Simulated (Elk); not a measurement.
# SrFeO3: moments or none

Wanted: the moments of SrFeO3 and the energy gained by spin polarisation.

Method: PBE; all-electron APW+lo, Dirac cores, scalar-relativistic bands, in Elk 11.2.3 (patched build).

**What experiment says.**

For SrFeO3, cubic perovskite (floating-zone crystal annealed at 5 kbar oxygen, 2 K), “Neutron diffraction study of spin and charge ordering in SrFeO(3-delta)” (2012, arxiv:1207.0921) gives, by single-crystal neutron diffraction: moment (ordered Fe4+ moment in helical phase I) 2.96 ± 0.012 μB.

## 1. The starting structure

The structure is cubic, space group Pm-3m (No. 221). The conventional cell has a = 3.829 Å, b = 3.829 Å, c = 3.829 Å, α = 90.00°, β = 90.00°, γ = 90.00°. Nearest to Sr lie 12 O at 2.71 Å. Fe has 6 O at 1.91 Å nearest. Nearest to O lie 2 Fe at 1.91 Å and 4 Sr at 2.71 Å. Farther neighbours and most contacts between anions are not listed.

The cell comes from a database of computed structures and need not be the stable phase.

## 2. Order 1, typed as ferro +

The parallel start comes first: it fits the smallest cell, keeps the most symmetry and shows whether parallel moments form.

The last three numbers of an atom's line are a seed field in its sphere. It points against the wanted moment and shrinks by the factor reducebf each loop.

elk.in reads:

```
tasks
  0

xctype
  20

reducebf
  0.6

epsengy
  1e-05

maxscl
  100

rgkmax
  7.0

nempty
  12

swidth
  0.003

lmaxi
  3

spinpol
  .true.

sppath
  './'

avec
  7.23540945153 0.00000000000 0.00000000000
  0.00000000000 7.23540945153 0.00000000000
  0.00000000000 0.00000000000 7.23540945153

atoms
  3
  'Sr.in'
  1
  0.0000000000 0.0000000000 0.0000000000   0.000000 0.000000 0.000000
  'Fe.in'
  1
  0.5000000000 0.5000000000 0.5000000000   0.000000 0.000000 -0.600000
  'O.in'
  3
  0.0000000000 0.5000000000 0.5000000000   0.000000 0.000000 0.000000
  0.5000000000 0.0000000000 0.5000000000   0.000000 0.000000 0.000000
  0.5000000000 0.5000000000 0.0000000000   0.000000 0.000000 0.000000

ngridk
  6 6 6
```

The run is started by

```bash
$ OMP_NUM_THREADS=2 elk
```

Numbers of over 12 decimals in the logs are rounded to 6 here.

What it wrote:

```text
┌─────────────────────────┐
│ Elk code version 11.2.3 │
└─────────────────────────┘

All units are atomic (Hartree, Bohr, etc.)

┌─────────────────────────────────────────────────┐
│ Ground-state run starting from atomic densities │
└─────────────────────────────────────────────────┘

Lattice vectors :
   7.235409452       0.000000000       0.000000000
   0.000000000       7.235409452       0.000000000
   0.000000000       0.000000000       7.235409452

Reciprocal lattice vectors :
  0.8683938828       0.000000000       0.000000000
   0.000000000      0.8683938828       0.000000000
   0.000000000       0.000000000      0.8683938828

Unit cell volume      :    378.7820050
Brillouin zone volume :   0.6548627183

Muffin-tin inner radius fraction :   0.1000000000E-01

Nuclei treated as point charges

Species : 1 (Sr)
 parameters loaded from : Sr.in
 name : strontium
 nuclear charge    :   -38.00000000
 electronic charge :    38.00000000
 atomic mass :    159721.4892
 muffin-tin radius :    2.600000000
 number of radial points in muffin-tin :   1193
 inner part over the whole radius :   0.9909106339E-02
 number on inner part of muffin-tin    :    847
 approximate nuclear radius :   0.8067967193E-04
 number of mesh points to nuclear radius :    415
 atomic positions (lattice), magnetic fields (Cartesian) :
  1 :   0.00000000  0.00000000  0.00000000    0.00000000  0.00000000  0.00000000

Species : 2 (Fe)
 parameters loaded from : Fe.in
 name : iron
 nuclear charge    :   -26.00000000
 electronic charge :    26.00000000
 atomic mass :    101799.2075
 muffin-tin radius :    2.038688415
 number of radial points in muffin-tin :    993
 inner part over the whole radius :   0.9910363824E-02
 number on inner part of muffin-tin    :    697
 approximate nuclear radius :   0.7160107270E-04
 number of mesh points to nuclear radius :    335
 atomic positions (lattice), magnetic fields (Cartesian) :
  1 :   0.50000000  0.50000000  0.50000000    0.00000000  0.00000000 -0.60000000

Species : 3 (O)
 parameters loaded from : O.in
 name : oxygen
 nuclear charge    :   -8.000000000
 electronic charge :    8.000000000
 atomic mass :    29165.12205
 muffin-tin radius :    1.529016311
 number of radial points in muffin-tin :    593
 inner part over the whole radius :   0.9975473927E-02
 number on inner part of muffin-tin    :    406
 approximate nuclear radius :   0.5115538663E-04
 number of mesh points to nuclear radius :    175
 atomic positions (lattice), magnetic fields (Cartesian) :
  1 :   0.00000000  0.50000000  0.50000000    0.00000000  0.00000000  0.00000000
  2 :   0.50000000  0.00000000  0.50000000    0.00000000  0.00000000  0.00000000
  3 :   0.50000000  0.50000000  0.00000000    0.00000000  0.00000000  0.00000000

Total number of atoms per unit cell :    5
Total muffin-tin volume :    154.0357206
 ratio of muffin-tin to unit cell volume :   0.4066606083

Spin treatment :
 spin-polarised
 global magnetic field (Cartesian) :    0.000000000       0.000000000       0.000000000
 collinear magnetisation in z-direction

Number of Bravais lattice symmetries :   48
Number of crystal symmetries         :   48
Crystal has inversion symmetry
Real symmetric eigensolver will be used

k-point grid :      6     6     6
k-point offset :    0.000000000       0.000000000       0.000000000
k-point set is reduced with full crystal symmetry group
Total number of k-points :       20

Muffin-tin radius times maximum |G+k| :    7.000000000
 using average radius
Maximum |G+k| for APW functions       :    3.793734710
Maximum (1/2)|G+k|²                   :    7.196211524
Maximum |G| for potential and density :    12.00000000
Constant for pseudocharge density :    8
 order of it for each species :   15  15  15
 order of it for pair densities of each species (exact exchange by exxq0 0: 15) :   15  12   5
Radial integration step length :    1

G-vector grid sizes :     28    28    28
Number of G-vectors :    11067

Maximum angular momentum used for
 APW functions            :    8
 outer part of muffin-tin :    6
 inner part of muffin-tin :    3

Total nuclear charge    :   -88.00000000
Total core charge       :    44.00000000
Total valence charge    :    44.00000000
Total excess charge     :    0.000000000
Total electronic charge :    88.00000000

Effective Wigner radius, rₛ :    1.009111957

Number of empty states         :     60
Total number of valence states :    166
Total number of core states    :     44

Third-order local-orbitals added for an l without core states : T
Total number of local-orbitals :     55

Exchange-correlation functional :     20     0     0
 Perdew-Burke-Ernzerhof, Phys. Rev. Lett. 77, 3865 (1996)
 gradient requirement :    1
 generalised gradient approximation (GGA)

Smearing type :    3
 Fermi-Dirac
Smearing width :   0.3000000000E-02
Effective electronic temperature (K) :    947.3250744

Mixing type :    3
 Broyden mixing, J. Phys. A: Math. Gen. 17, L317 (1984)

Kohn-Sham potential initialised from atomic data

┌──────────────────────────────┐
│ Self-consistent loop started │
└──────────────────────────────┘

┌─────────────────┐
│ Loop number : 1 │
└─────────────────┘

Energies :
 Fermi                       :     0.172789
 sum of occupied eigenvalues :     -2727.6993009289
 electron kinetic            :      4785.9716462582
 core electron kinetic       :      4553.6182051186
 Coulomb                     :     -9278.2985810320
 Coulomb potential           :     -7274.7581754247
 nuclear-nuclear             :     -659.97597515106
 electron-nuclear            :     -9977.5458914934
 Hartree                     :      1359.2232856124
 Madelung                    :     -5640.9194933197
 xc potential                :     -238.73517504525
 xc effective B-field        :    -0.240853
 external B-field            :      0.000000
 exchange                    :     -182.89756455310
 correlation                 :     -3.907298
 electron entropic           :    -0.12658925274283E-02
 total energy                :     -4679.1330636601
 (external B-field energy excluded from total)

Density of states at Fermi energy :    44.11541928
 (states/Hartree/unit cell)

Estimated indirect band gap :   0.7445146014E-02
 from k-point 4 to k-point 14
Estimated direct band gap   :   0.1097829255E-01
 at k-point 3

Charges :
 core                        :    44.00000000
 valence                     :    44.00000000
 interstitial                :    6.903677144
 muffin-tins (core leakage)
  species : 1 (Sr)
   atom 1                    :    35.92256467     (  0.2927481798E-04)
  species : 2 (Fe)
   atom 1                    :    22.94113898     ( -0.2164175203E-06)
  species : 3 (O)
[...]
species : 2 (Fe)
   atom 1                    :    3.268098842
  species : 3 (O)
   atom 1                    :   0.5812035760E-01
   atom 2                    :   0.5812035760E-01
   atom 3                    :   0.5812035760E-01
 total in muffin-tins        :    3.449201793
 total moment                :    3.666320179

┌─────────────────┐
│ Loop number : 2 │
└─────────────────┘

Energies :
 Fermi                       :     0.169560
 sum of occupied eigenvalues :     -2727.7220004628
 electron kinetic            :      4784.1797211923
 core electron kinetic       :      4552.4609602243
 Coulomb                     :     -9278.5365546781
 Coulomb potential           :     -7274.5141232097
 nuclear-nuclear             :     -659.97597515106
 electron-nuclear            :     -9978.2642606218
 Hartree                     :      1359.7036810948
 Madelung                    :     -5641.2794930733
 xc potential                :     -237.21712217205
 xc effective B-field        :    -0.240696
 external B-field            :      0.000000
 exchange                    :     -182.90166706548
 correlation                 :     -3.908087
 electron entropic           :    -0.12595398016378E-02
 total energy                :     -4681.1678471021
 (external B-field energy excluded from total)

Density of states at Fermi energy :    43.93099400
 (states/Hartree/unit cell)

Estimated indirect band gap :   0.7670204194E-02
 from k-point 4 to k-point 14
Estimated direct band gap   :   0.1109576139E-01
 at k-point 3

Charges :
 core                        :    44.00000000
 valence                     :    44.00000000
 interstitial                :    6.913891107
 muffin-tins (core leakage)
  species : 1 (Sr)
   atom 1                    :    35.92548223     (  0.2925692281E-04)
  species : 2 (Fe)
   atom 1                    :    22.97826174     ( -0.2164178508E-06)
  species : 3 (O)
   atom 1                    :    7.394121642     ( -0.9052964600E-08)
   atom 2                    :    7.394121642     ( -0.9052964600E-08)
   atom 3                    :    7.394121642     ( -0.9052964600E-08)
 total in muffin-tins        :    81.08610889
 total calculated charge     :    87.99951800
 total charge                :    88.00000000
 error                       :   0.4820030717E-03

Moments :
 interstitial                :   0.2136849650
 muffin-tins
  species : 1 (Sr)
   atom 1                    :   0.6920976019E-02
  species : 2 (Fe)
   atom 1                    :    3.267782260
  species : 3 (O)
   atom 1                    :   0.5947413242E-01
   atom 2                    :   0.5947413242E-01
   atom 3                    :   0.5947413242E-01
 total in muffin-tins        :    3.453125633
 total moment                :    3.666810598

RMS change in Kohn-Sham potential (target) :    2.912890786     (  0.1000000000E-05)
Absolute change in total energy (target)   :    2.034783442     (  0.1000000000E-04)

[... loops 3 to 19 left out ...]

┌──────────────────┐
│ Loop number : 20 │
└──────────────────┘

Energies :
 Fermi                       :     0.265297
 sum of occupied eigenvalues :     -2717.4112923518
 electron kinetic            :      4790.8108926596
 core electron kinetic       :      4552.9941847401
 Coulomb                     :     -9282.4997079990
 Coulomb potential           :     -7265.4612823443
 nuclear-nuclear             :     -659.97597515106
 electron-nuclear            :     -9995.0824577474
 Hartree                     :      1372.5587248994
 Madelung                    :     -5649.7690668269
 xc potential                :     -242.58844505194
 xc effective B-field        :    -0.172458
 external B-field            :      0.000000
 exchange                    :     -182.92475490965
 correlation                 :     -3.934631
 electron entropic           :    -0.16301798325220E-02
 total energy                :     -4678.5498314147
 (external B-field energy excluded from total)

Density of states at Fermi energy :    58.67692805
 (states/Hartree/unit cell)

Estimated indirect band gap :   0.4803329642E-03
 from k-point 2 to k-point 5
Estimated direct band gap   :   0.1192228944E-02
 at k-point 5

Charges :
 core                        :    44.00000000
 valence                     :    44.00000000
 interstitial                :    7.159150998
 muffin-tins (core leakage)
  species : 1 (Sr)
   atom 1                    :    36.02683679     (  0.2838803984E-04)
  species : 2 (Fe)
   atom 1                    :    24.06109838     ( -0.2164209807E-06)
  species : 3 (O)
   atom 1                    :    6.917637943     ( -0.3047931241E-08)
   atom 2                    :    6.917637943     ( -0.3047931241E-08)
   atom 3                    :    6.917637943     ( -0.3047931241E-08)
 total in muffin-tins        :    80.84084900
 total calculated charge     :    87.99966063
 total charge                :    88.00000000
 error                       :   0.3393692361E-03

Moments :
 interstitial                :   0.1626702384
 muffin-tins
  species : 1 (Sr)
   atom 1                    :   0.1274802045E-01
  species : 2 (Fe)
   atom 1                    :    2.768171115
  species : 3 (O)
   atom 1                    :   0.1406982911
   atom 2                    :   0.1406982911
   atom 3                    :   0.1406982911
 total in muffin-tins        :    3.203014009
 total moment                :    3.365684247

RMS change in Kohn-Sham potential (target) :   0.7014136099E-06 (  0.1000000000E-05)
Absolute change in total energy (target)   :   0.7756404557E-05 (  0.1000000000E-04)

Convergence targets achieved

┌──────────────────┐
│ Loop number : 21 │
└──────────────────┘

Energies :
 Fermi                       :     0.265297
 sum of occupied eigenvalues :     -2717.4112846722
 electron kinetic            :      4790.8108927626
 core electron kinetic       :      4552.9941860033
 Coulomb                     :     -9282.4997099270
 Coulomb potential           :     -7265.4612747353
 nuclear-nuclear             :     -659.97597515106
 electron-nuclear            :     -9995.0824697480
 Hartree                     :      1372.5587349721
 Madelung                    :     -5649.7690725593
 xc potential                :     -242.58845108584
 xc effective B-field        :    -0.172453
 external B-field            :      0.000000
 exchange                    :     -182.92475219391
 correlation                 :     -3.934631
 electron entropic           :    -0.16302254375756E-02
 total energy                :     -4678.5498308037
 (external B-field energy excluded from total)

Density of states at Fermi energy :    58.67932891
 (states/Hartree/unit cell)

Estimated indirect band gap :   0.4802868334E-03
 from k-point 2 to k-point 5
Estimated direct band gap   :   0.1190571932E-02
 at k-point 5

Charges :
 core                        :    44.00000000
 valence                     :    44.00000000
 interstitial                :    7.159150258
 muffin-tins (core leakage)
  species : 1 (Sr)
   atom 1                    :    36.02683672     (  0.2838804208E-04)
  species : 2 (Fe)
   atom 1                    :    24.06110104     ( -0.2164206485E-06)
  species : 3 (O)
   atom 1                    :    6.917637327     ( -0.3047634145E-08)
   atom 2                    :    6.917637327     ( -0.3047634145E-08)
   atom 3                    :    6.917637327     ( -0.3047634145E-08)
 total in muffin-tins        :    80.84084974
 total calculated charge     :    87.99966063
 total charge                :    88.00000000
 error                       :   0.3393691323E-03

Moments :
 interstitial                :   0.1626682062
 muffin-tins
  species : 1 (Sr)
   atom 1                    :   0.1274783634E-01
  species : 2 (Fe)
   atom 1                    :    2.768129471
  species : 3 (O)
   atom 1                    :   0.1406976577
   atom 2                    :   0.1406976577
   atom 3                    :   0.1406976577
 total in muffin-tins        :    3.202970280
 total moment                :    3.365638487

┌──────────────────────────────┐
│ Self-consistent loop stopped │
└──────────────────────────────┘

Wrote STATE.OUT
```

Wall time 3.4 min (2 threads of Arm Neoverse V1, shared host); peak memory 0.25 GiB; 6.6 min of CPU time.

Spin moment in the muffin-tin sphere by atom:

```
atom  spin moment in the muffin-tin sphere (μB)
 Sr1                                       0.01
 Fe2                                       2.77
  O3                                       0.14
  O4                                       0.14
  O5                                       0.14
```

Numbers from this step:

- density of states at the Fermi level: 2.156 states/eV/cell
- moment between the spheres: 0.1627 μB
- magnetization: 3.366 μB
- final state: ferromagnetic

After 21 cycles the largest moment stands at 2.77 μB.

[end of part 1 of 2]

[Logs and program files are shortened in this print: banners, set-up blocks, solver, clock and traceback lines can be left out without a mark of their own.]

[Logs are printed without paths, hosts, clocks, repeated set-up lines and the standing remarks that a program may print on its own settings, such as how far it seeks lower states.]

[Hosts, paths, dates, database ids (printed as entryN), source tags and the programs' standing remarks are cut or masked in the printed files.]

[Where a cell is said to come from a database of computed structures, the database is the Materials Project.]
